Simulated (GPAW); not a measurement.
# Calculated records

```
! title: How AlN absorbs and reflects light
! method: DFT, LDA, plane-wave PAW (GPAW data sets), scalar-relativistic, RPA, optical limit (and 2 further levels or steps)
! program: GPAW 26.7.0
! settings of one run: response mesh 16×16×16, line width 0.2 eV, local field cutoff 80 eV, cutoff 400 eV, RPA kernel
! cost: 3 runs, 18 s in all on 1 thread of Arm Neoverse V2, shared host (the runs of this entry)
! notes: Excitons and phonon-assisted transitions are missing; LDA gaps are as a rule too small, which pulls the onset down and ε∞ up. Distinct maxima of Im ε, read by a parabola through the highest points, lie at 9.52 eV (16) and 13.23 eV (5.6).
! electronic dielectric constant ε∞, mean over x, y and z (by symmetry where fewer were run) (RPA): 4.91
! main peak of Im epsilon, first axis: 9.52 eV
CELL_PARAMETERS angstrom
0.00000 1.97800 1.97800
1.97800 0.00000 1.97800
1.97800 1.97800 0.00000
ATOMIC_POSITIONS crystal
Al 0.00000 0.00000 0.00000
N 0.50000 0.50000 0.50000
```

[Machine, clock and banner lines and Python warnings are left out of the logs.]

[Logs are printed without paths, hosts, clocks, repeated set-up lines and the standing remarks that a program may print on its own settings, such as how far it seeks lower states.]

[Hosts, paths, dates, database ids (printed as entryN), source tags and the programs' standing remarks are cut or masked in the printed files.]
